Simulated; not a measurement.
# LiF (Griceite, Fm-3m): energy less the reference against strain, fitted and tested on a withheld row

System: LiF (Griceite, Fm-3m), 1 Li and 1 F in the cell. From the study “LiF (Griceite, Fm-3m): modes against uniaxial strain along [110]”.

Method: DFT LDA, scalar-relativistic, plane waves, PAW; PAW set soft_1. Settings shared by all rows: cutoff 420 eV. The PAW files were made for PBE; the program adapts parts of them to the functional of the run, but their partial waves stay those of PBE, an approximation that was not tested in this session. Only the zone centre was solved, so an instability at another wavevector cannot show here.

Stress is positive in compression; energies are extrapolated to zero smearing, and E0 is that at rest; the edges not held and the atoms are relaxed in each cell.

The table, with one value held back:

| strain (%) | energy less the reference (meV/atom) |
| --- | --- |
| -4 | 6.390 |
| -3 | 3.500 |
| -2 | 1.509 |
| -1 | 0.367 |
| 0 | 0.000 |
| 1 | ? |
| 2 | 1.366 |
| 3 | 3.010 |
| 4 | 5.210 |

**Question.** Choose a law, fit it, and give the withheld energy less the reference (strain = 1 %).

**Law.** Counted from rest, the energy starts with the square of the strain, and a cubic term holds the first anharmonic part. In symbols, E = c2 x² + c3 x³, x in %, with energy less the reference in meV/atom.

**Fit.** Least squares on 7 rows gives c2 = 0.36216 and c3 = -0.0091931.

| strain (%) | computed | fit | computed − fit |
| --- | --- | --- | --- |
| -4 | 6.390 | 6.3829 | 0.0071 |
| -3 | 3.500 | 3.5077 | -0.0077 |
| -2 | 1.509 | 1.5222 | -0.0132 |
| -1 | 0.367 | 0.3714 | -0.0044 |
| 2 | 1.366 | 1.3751 | -0.0091 |
| 3 | 3.010 | 3.0112 | -0.0012 |
| 4 | 5.210 | 5.2062 | 0.0038 |

The cubic term is negative, so stretching costs less than compression of the same size.

**Prediction.** At strain = 1 % the law predicts 0.3530 meV/atom. The computed value is 0.339 meV/atom, 0.0140 below the prediction. The row lies between fitted rows, so this is an interpolation. The miss is 1.8 times the rms residual of the fit, 0.0076.

Measured cost of this study's runs, whether or not they are used above (LDA, LiF, 2 atoms, cutoff 420 eV), all on 4 threads of Arm Neoverse V1, shared host:

| run | k-mesh | runs | wall time |
| --- | --- | --- | --- |
| cell relaxation | 10×10×10 | 2 | 0.58 to 1.7 s each |
| cell relaxation | 12×12×12 | 9 | 1.1 to 5.9 s each |
| DFPT phonons | 12×12×12 | 9 | 4 to 6.5 s each |

[Hosts, paths, dates, database ids (printed as entryN), source tags and the programs' standing remarks are cut or masked in the printed files.]
